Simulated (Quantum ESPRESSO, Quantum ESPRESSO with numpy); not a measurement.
**CaC2: polar coupling, polarons and model mobilities**

Wanted: Fröhlich constants, polaron energies and a first estimate of mobilities in CaC2. The cell was relaxed beforehand at this level; its volume lies 8.4 % under that of the starting entry.

Main program and level: Quantum ESPRESSO 7.5; DFT LDA, scalar-relativistic, plane waves, PseudoDojo norm-conserving pseudopotentials.

Report form: the programs' logs are mostly left out.

**1. The starting structure**

Symmetry: R-3m, No. 166, trigonal system. Conventional cell: a = 3.769 Å, b = 3.769 Å, c = 11.566 Å, α = 90.00°, β = 90.00°, γ = 120.00°. Ca has 6 C at 2.54 Å nearest. Nearest to C lie 1 C at 1.25 Å and 3 Ca at 2.54 Å. Farther neighbours are not listed.

**2. Ground state**

The self-consistent density of the unstrained cell, on which its band runs build.

scf.in reads:

```
&control
   calculation = 'scf'
   prefix = 'x'
   outdir = './tmp'
   pseudo_dir = './pseudo'
   tprnfor = .true.
   tstress = .true.
/
&system
   ibrav = 0
   nat = 3
   ntyp = 2
   ecutwfc = 82.0
   occupations = 'fixed'
   nbnd = 11
/
&electrons
   conv_thr = 1.0d-12
   mixing_beta = 0.7
   electron_maxstep = 100
/
ATOMIC_SPECIES
 Ca     40.0780  Ca.upf
 C      12.0110  C.upf
CELL_PARAMETERS angstrom
     1.884351770    1.087931001    3.855343694
    -1.884351770    1.087931001    3.855343694
     0.000000000   -2.175862003    3.855343694
ATOMIC_POSITIONS crystal
 Ca     0.000000000   0.000000000   0.000000000
 C      0.553925699   0.553925699   0.553925699
 C      0.446074301   0.446074301   0.446074301
K_POINTS automatic
 6 6 6 0 0 0
```

Command:

```
$ OMP_NUM_THREADS=1 mpirun -n 4 pw.x -nk 4 -in scf.in > scf.out
```

Wall time 15 s (4 MPI ranks of Arm Neoverse V1, shared host); peak memory 0.08 GiB.

This step gave:

- free energy: -1380.2763 eV
- energy per atom: -460.0921 eV
- volume per atom: 15.81 Å³
- pressure: -0.04100 GPa
- gap on the ground-state mesh: 2.393 eV

At this level the gap is 2.39 eV on the k-mesh of the self-consistent run, which can miss the band edges.

**3. Curvature at the band edges**

Central differences along 13 directions give the curvature at each extremum. Two step lengths are used, which the caption names.

bands.in reads:

```
&control
  verbosity = 'high'
   calculation = 'bands'
   prefix = 'x'
   outdir = './tmp'
   pseudo_dir = './pseudo'
/
&system
  nbnd = 18
   ibrav = 0
   nat = 3
   ntyp = 2
   ecutwfc = 82.0
   occupations = 'fixed'
/
&electrons
  diago_full_acc = .true.
  diago_thr_init = 1.0d-9
   conv_thr = 1.0d-12
   mixing_beta = 0.7
   electron_maxstep = 100
/
ATOMIC_SPECIES
 Ca     40.0780  Ca.upf
 C      12.0110  C.upf
CELL_PARAMETERS angstrom
     1.884351770    1.087931001    3.855343694
    -1.884351770    1.087931001    3.855343694
     0.000000000   -2.175862003    3.855343694
ATOMIC_POSITIONS crystal
 Ca     0.000000000   0.000000000   0.000000000
 C      0.553925699   0.553925699   0.553925699
 C      0.446074301   0.446074301   0.446074301
K_POINTS crystal
 159
   0.000000000 -0.500000000 -0.500000000 1
   0.011996156 -0.511996156 -0.500000000 1
   0.006925984 -0.493074016 -0.513851968 1
   0.024543880 -0.475456120 -0.475456120 1
   0.013379973 -0.503585153 -0.509794820 1
   0.003585153 -0.513379973 -0.490205180 1
   0.025837707 -0.491127419 -0.482644856 1
  -0.008872581 -0.525837707 -0.517355144 1
      [... 151 more points cut here ...]
```

Command:

```
$ OMP_NUM_THREADS=1 mpirun -n 4 pw.x -nk 4 -in bands.in > bands.out
```

It took 55 s on 4 MPI ranks; peak memory 0.08 GiB.

Numbers from this step:

- gap: 2.393 eV
- least direct gap at the extrema: 3.788 eV

Principal masses from central differences at 0.008 and 0.03 1/Å; none where several bands meet, where no mass tensor could be fitted or where the gap at the point is too small for a parabola; 0.04 and 0.08 1/Å away from Γ, extrapolated to zero step, since the plane-wave count jumps with k. Band extrema:

| band | point | k1 | k2 | k3 | valleys in the zone | degeneracy | E - E_VBM (eV) | direct gap there (eV) | m1 (m_e) | m2 (m_e) | m3 (m_e) | DOS mass of one valley (m_e) | conductivity mass (m_e) | non-parabolicity (1/eV) |
| --- | --- | --- | --- | --- | --- | --- | --- | --- | --- | --- | --- | --- | --- | --- |
| conduction | F | 0 | -0.5 | 0.5 | 3 | 1 | 2.393 | 3.837 | 0.623 | 0.802 | 1.11 | 0.822 | 0.8 | - |
| conduction | Γ | 0 | 0 | 0 | 1 | 2 | 2.881 | 3.788 | - | - | - | - | - | - |
| valence | T | 0.5 | 0.5 | -0.5 | 1 | 1 | 0 | 5.716 | 0.583 | 1.47 | 1.47 | 1.08 | 0.974 | - |

The refined gap is 2.393 eV, within a few meV of the value on the ground-state mesh.

**4. Deformation potentials**

Levels of different cells share no zero. Differences between bands need none; single edges are taken against the potential at the nuclei and a deep semicore band.

This step: DFT LDA, scalar-relativistic, plane waves, PseudoDojo norm-conserving pseudopotentials (Quantum ESPRESSO with numpy post-processing).

This step gave:

* modulus for uniform scaling (Voigt): 66.8 GPa
* conduction volume potential: 4.811 eV, from the deepest semicore band
* valence volume potential: 2.809 eV, from the deepest semicore band
* longitudinal constants: 115.6, 115.6, 114.6 GPa, along x, y and z of the run's Cartesian frame, ions relaxed
* effective acoustic potentials: 4.71, 3.53 eV, electrons and holes, as the scattering model takes them: the volume part, with a shear part where a uniaxial potential or b and d were obtained; below cubic symmetry the r.m.s. over the strain directions that were run, each counted once
* bulk modulus: 66.8 GPa
* volume deformation potential of the gap: 2.002 eV, dE_gap/dlnV
* pressure coefficient of the gap: -29.5 meV/GPa

Central differences at +-0.01; hydro per unit volume strain; mean over a degenerate set; potential at the nuclei: smooth potential under a Gaussian of 0.2 Å, mean over atoms; neither reference gives absolute potentials. Deformation, by row:

| strain | band | point | kx (Å⁻¹) | ky (Å⁻¹) | kz (Å⁻¹) | dE/d(strain), from the electrostatic potential at the nuclei (eV) | the same from the deepest semicore band (eV) | lowest branch less the mean (eV) | highest branch less the mean (eV) |
| --- | --- | --- | --- | --- | --- | --- | --- | --- | --- |
| hydro | conduction | F | -0.834 | -0.481 | 0.543 | 2.533 | 4.811 | - | - |
| hydro | conduction | Γ | 0 | 0 | 0 | 3.169 | 5.446 | 0 | 0 |
| hydro | valence | T | 0 | 0 | -0.815 | 0.531 | 2.809 | - | - |
| xx | conduction | F | -0.834 | -0.481 | 0.543 | 3.847 | 6.043 | - | - |
| xx | conduction | F | 0 | 0.963 | 0.543 | 5.097 | 7.293 | - | - |
| xx | conduction | Γ | 0 | 0 | 0 | 2.072 | 4.268 | -2.626 | 2.626 |
| xx | valence | T | 0 | 0 | -0.815 | 2.631 | 4.827 | - | - |
| zz | conduction | F | -0.834 | -0.481 | 0.543 | -0.927 | 1.51 | - | - |
| zz | conduction | Γ | 0 | 0 | 0 | 5.345 | 7.781 | 0 | 0 |
| zz | valence | T | 0 | 0 | -0.815 | -3.681 | -1.244 | - | - |

One per cent more volume, by uniform scaling, moves the gap of 2.39 eV by +20 meV.

**5. Linear response at Γ**

The response to fields and displacements at Γ gives ε∞, the Born charges and the optical modes.

This step: DFT LDA, scalar-relativistic, plane waves, PseudoDojo norm-conserving pseudopotentials (Quantum ESPRESSO 7.5).

ph.in reads:

```
phonons
&inputph
   prefix = 'x'
   outdir = './tmp'
   fildyn = 'g.dyn'
   tr2_ph = 1.0d-16
   epsil = .true.
/
0.000000000 0.000000000 0.000000000
```

scf.in is that of step 2.

Command:

```
$ OMP_NUM_THREADS=1 mpirun -n 4 ph.x -nk 4 -in ph.in > ph.out
```

Wall time 5.3 min (4 MPI ranks); peak memory 0.14 GiB; 21 min of CPU time.

ε∞:

```
3.60 0.00 0.00
0.00 3.60 0.00
0.00 0.00 4.84
```

Born charge (rows field, columns displacement), before the sum rule (e), principal values of the symmetric part by kind of site:

| atom | atoms with these values | low | middle | high | mean |
| --- | --- | --- | --- | --- | --- |
| Ca1 | 1 | 2.32 | 2.32 | 2.45 | 2.36 |
| C2 | 2 | -1.22 | -1.16 | -1.16 | -1.18 |

In full for C2:

```
-1.16  0.00  0.00
 0.00 -1.16  0.00
 0.00  0.00 -1.22
```

Normalised displacements of the dynamical-matrix file; no sum rule. The modes at Γ (shares of kinetic energy by element, %):

| mode | frequency (cm⁻¹) | symmetry | Ca % | C % |
| --- | --- | --- | --- | --- |
| 1 | -2.4 | E_u L_3' I | 63 | 37 |
| 2 | -2.4 | E_u L_3' I | 63 | 37 |
| 3 | 3.5 | A_2u L_2' I | 63 | 37 |
| 4 | 243.3 | A_2u L_2' I | 37 | 63 |
| 5 | 267.7 | E_g L_3 R | 0 | 100 |
| 6 | 267.7 | E_g L_3 R | 0 | 100 |
| 7 | 291.1 | E_u L_3' I | 37 | 63 |
| 8 | 291.1 | E_u L_3' I | 37 | 63 |
| 9 | 1927.8 | A_1g L_1 R | 0 | 100 |

Displacements in mode 4 (243.3 cm⁻¹), the largest set to 1:
```
Ca1  0.00  0.00 -0.60
C2   0.00  0.00  1.00
C3   0.00  0.00  1.00
```

Displacements in mode 9 (1927.8 cm⁻¹), the largest set to 1:
```
Ca1  0.00  0.00  0.00
C2   0.00  0.00 -1.00
C3   0.00  0.00  1.00
```

The principal values of the ε∞ are 3.60, 3.60 and 4.84. Mean Born charge (rows field, columns displacement), before the sum rule: Ca1 2.36, C2 -1.18 e.

**6. Modes, infrared intensities and the static constant**

The dynamical matrix is diagonalised with the sum rule, and the modes' dipoles give the ionic part of the static constant.

dynmat.in reads:

```
&input
   fildyn = 'g.dyn'
   asr = 'simple'
   fileig = 'dynmat.eig'
   lperm = .true.
/
```

Command:

```
$ dynmat.x -in dynmat.in > dynmat.out
```

Run time: 0.46 s. Hardware: 1 thread; peak memory 0.14 GiB.

Unit eigenvectors of the mass-weighted matrix after the sum rule; no LO-TO term. The modes at Γ (shares of kinetic energy by element, %):

| mode | frequency (cm⁻¹) | symmetry | Ca % | C % |
| --- | --- | --- | --- | --- |
| 1 | 0.0 | E_u L_3' I | 63 | 37 |
| 2 | 0.0 | E_u L_3' I | 63 | 37 |
| 3 | 0.0 | A_2u L_2' I | 63 | 37 |
| 4 | 243.3 | A_2u L_2' I | 37 | 63 |
| 5 | 267.7 | E_g L_3 R | 0 | 100 |
| 6 | 267.7 | E_g L_3 R | 0 | 100 |
| 7 | 291.1 | E_u L_3' I | 37 | 63 |
| 8 | 291.1 | E_u L_3' I | 37 | 63 |
| 9 | 1927.8 | A_1g L_1 R | 0 | 100 |

Each mode apart, no LO-TO term. Infrared lines, with heights relative to the strongest:

| position (cm⁻¹) | lines merged | label | IR intensity, relative |
| --- | --- | --- | --- |
| 243 | 1 | A_2u L_2' I | 56 |
| 268 | 2 | E_g L_3 R | 0.0 |
| 291 | 2 | E_u L_3' I | 100 |
| 1928 | 1 | A_1g L_1 R | 0.0 |

ε₀ (ions relaxed, fixed cell):

```
 7.97  0.00  0.00
 0.00  7.97  0.00
 0.00  0.00 11.84
```

The highest mode in this list at Γ, 1927.8 cm⁻¹, is mostly motion of C (100 % of the kinetic energy). The strongest infrared line lies at 291 cm⁻¹ (E_u L_3' I), followed by 243 (A_2u L_2' I).

**7. Zone-centre modes with the field of longitudinal waves**

dynmat.in reads:

```
&input
   fildyn = 'g.dyn'
   asr = 'simple'
   fileig = 'dynmat.eig'
   q(1) = 1.0
   q(2) = 0.0
   q(3) = 0.0
/
```

Command:

```
$ dynmat.x -in dynmat.in > dynmat.out
```

Run time: 0.46 s. Hardware: 1 thread; peak memory 0.14 GiB.

**8. Zone-centre modes with the field of longitudinal waves**

dynmat.in reads:

```
&input
   fildyn = 'g.dyn'
   asr = 'simple'
   fileig = 'dynmat.eig'
   q(1) = 0.0
   q(2) = 0.0
   q(3) = 1.0
/
```

Command:

```
$ dynmat.x -in dynmat.in > dynmat.out
```

The job ended after 0.47 s (1 thread; peak memory 0.14 GiB).

**9. Models fed with these numbers**

The masses and dielectric data now enter closed formulas: Feynman's polaron for polar coupling, and, with the potentials and the stiffness, relaxation times for acoustic, polar and impurity scattering.

This step: DFT LDA, scalar-relativistic, plane waves, PseudoDojo norm-conserving pseudopotentials (Quantum ESPRESSO with numpy post-processing).

This step gave:

* Fröhlich estimate of the gap shift: -228 meV, zero-point, weak-coupling estimate

Parabolic valleys; elastic rates added, polar scattering with in-scattering (Rode's ladder). Electrons at 300 K, model:

| n = N_ionised (cm^-3) | mobility (cm²/Vs) | \|S\| (uV/K) | conductivity (S/cm) | power factor (uW/cm K²) |
| --- | --- | --- | --- | --- |
| 1.00e15 | 35.8 | 1107 | 0.00573 | 0.00702 |
| 1.00e16 | 35.5 | 909 | 0.0569 | 0.047 |
| 1.00e17 | 34 | 713 | 0.544 | 0.277 |
| 1.00e18 | 28.7 | 522 | 4.6 | 1.25 |
| 1.00e19 | 21.9 | 334 | 35.1 | 3.9 |
| 1.00e20 | 18.5 | 154 | 296 | 7.02 |

Parabolic valleys; elastic rates added, polar scattering with in-scattering (Rode's ladder). Holes at 300 K, model:

| n = N_ionised (cm^-3) | mobility (cm²/Vs) | \|S\| (uV/K) | conductivity (S/cm) | power factor (uW/cm K²) |
| --- | --- | --- | --- | --- |
| 1.00e15 | 26.2 | 1047 | 0.0042 | 0.0046 |
| 1.00e16 | 26 | 849 | 0.0417 | 0.0301 |
| 1.00e17 | 25.1 | 653 | 0.402 | 0.171 |
| 1.00e18 | 21.5 | 461 | 3.44 | 0.733 |
| 1.00e19 | 15.9 | 277 | 25.4 | 1.95 |
| 1.00e20 | 12.2 | 120 | 196 | 2.81 |

Isotropic Froehlich model, one effective LO mode; binding, v, w, mass and radius near 0 K, while the mobility takes v and w at 300 K. Polarons, by row:

| carrier | Froehlich alpha | alpha hw (meV) | Feynman binding energy (meV) | v | w | model mass v²/w² (band masses) | radius (Å) | Hellwarth mobility at 300 K (cm²/Vs) |
| --- | --- | --- | --- | --- | --- | --- | --- | --- |
| electron | 2.1 | 106 | 110 | 3.22 | 2.65 | 1.47 | 16.4 | 15.3 |
| hole | 2.41 | 122 | 126 | 3.27 | 2.6 | 1.57 | 13.3 | 10.1 |

300 K, model. Table of mobility by carriers; values in cm²/Vs:

| carriers (cm^-3) | electron, mobility | hole, mobility |
| --- | --- | --- |
| 1.0e15 | 35.8 | 26.2 |
| 1.0e16 | 35.5 | 26 |
| 1.0e17 | 34 | 25.1 |
| 1.0e18 | 28.7 | 21.5 |
| 1.0e19 | 21.9 | 15.9 |
| 1.0e20 | 18.5 | 12.2 |

Models at n = N_ionised = 1e16 cm^-3; no intervalley or optical deformation scattering. The electron mobility by temperature; values in cm²/Vs:

| temperature (K) | Hellwarth polaron | acoustic | polar optical | impurity | total |
| --- | --- | --- | --- | --- | --- |
| 100 | 343 | 2770 | 2790 | 5330 | 883 |
| 150 | 68 | 1510 | 369 | 8620 | 263 |
| 200 | 31.6 | 978 | 124 | 12200 | 105 |
| 300 | 15.3 | 533 | 38.8 | 20200 | 35.5 |
| 400 | 10.8 | 346 | 21.5 | 29100 | 20 |
| 500 | 8.77 | 248 | 15.2 | 38700 | 14.3 |
| 700 | 6.89 | 149 | 10.5 | 59700 | 9.74 |

Models at n = N_ionised = 1e16 cm^-3; no intervalley or optical deformation scattering. Hole mobility against temperature; values in cm²/Vs:

| temperature (K) | Hellwarth polaron | acoustic | polar optical | impurity | total |
| --- | --- | --- | --- | --- | --- |
| 100 | 228 | 2700 | 2000 | 4790 | 755 |
| 150 | 45 | 1470 | 265 | 7790 | 203 |
| 200 | 20.9 | 954 | 89.1 | 11100 | 78.1 |
| 300 | 10.1 | 519 | 27.8 | 18400 | 26 |
| 400 | 7.19 | 337 | 15.4 | 26500 | 14.6 |
| 500 | 5.88 | 241 | 10.9 | 35300 | 10.4 |
| 700 | 4.66 | 146 | 7.55 | 54700 | 7.12 |

Formulas: α = (e²/4πε₀ħ)(1/ε∞ − 1/ε₀)√(m/2ħω) with the density-of-states mass of one valley; Feynman's variational v and w at temperature (Ōsaka), with Hellwarth's mobility on the conductivity mass; acoustic rate ∝ D² kT g(E)/C; Brooks–Herring impurities; elastic rates added at each energy, and the polar term solved with its in-scattering on Rode's ladder of energies E ± ħω; hydrogenic level 13.6 eV · m/ε₀² on the conductivity mass.

The models took:

| Property | Result |
| --- | --- |
| masses from | DFT LDA, scalar-relativistic, plane waves, PseudoDojo norm-conserving pseudopotentials  |
| coupling from | DFT LDA, scalar-relativistic, plane waves, PseudoDojo norm-conserving pseudopotentials  |
| ε∞ | 4.012  |
| ε static | 9.263  |
| LO energy | 50.45 meV, effective (Hellwarth-Biaggio B) |
| longitudinal modulus | 115.3 GPa |
| potential reference | deepest semicore band  |
| electron DOS mass | 0.822 m_e, one valley and band |
| electron conductivity mass | 0.8 m_e |
| electron valleys or bands | 3  |
| electron deformation potential | 4.71 eV (0.5 at least) |
| hole DOS mass | 1.08 m_e, one valley and band |
| hole conductivity mass | 0.974 m_e |
| hole valleys or bands | 1  |
| hole deformation potential | 3.53 eV (0.5 at least) |

**10. Outcome**

- electron polaron: α = 2.1, binding 110 meV, Hellwarth mobility (polar modes) 15.3 cm²/Vs at 300 K
- hole polaron: α = 2.41, binding 126 meV, Hellwarth mobility (polar modes) 10.1 cm²/Vs at 300 K
- electron mobility, model, 300 K, 1e17 cm⁻³: 34 cm²/Vs
- hole mobility, model, 300 K, 1e17 cm⁻³: 25.1 cm²/Vs
- Fröhlich estimate of the gap shift: -228 meV, zero-point, weak-coupling estimate

What this shows: Both carriers couple with intermediate strength, and form large polarons of raised mass. The continuum model cannot tell whether a carrier traps itself on a few atoms, as holes do in many halides and oxides. Two models stand side by side: the polaron model dresses the carrier and counts polar modes alone, while the relaxation-time model keeps the bare mass and adds acoustic and impurity scattering, so their mobilities need not agree. Hellwarth's formula also reads low where kT is well under the phonon energy, by about 3kT/2ħω. For electrons at 300 K and 1e16 cm⁻³ the polar optical scattering limits the model's mobility. For holes at 300 K and 1e16 cm⁻³ the polar optical scattering limits the model's mobility. These are closed-form models on parabolic, isotropic bands, good for trends. They leave out intervalley, optical deformation and piezoelectric scattering, so where polar coupling is weak the mobilities can be several times too high, for holes up to ten times. Semilocal functionals usually give gaps that are too small, and light masses that are too light along with them.

[Launcher and loader lines and one remark on files are left out of these logs.]

[Logs are printed without paths, hosts, clocks, repeated set-up lines and the standing remarks that a program may print on its own settings, such as how far it seeks lower states.]

[Hosts, paths, dates, database ids (printed as entryN), source tags and the programs' standing remarks are cut or masked in the printed files.]
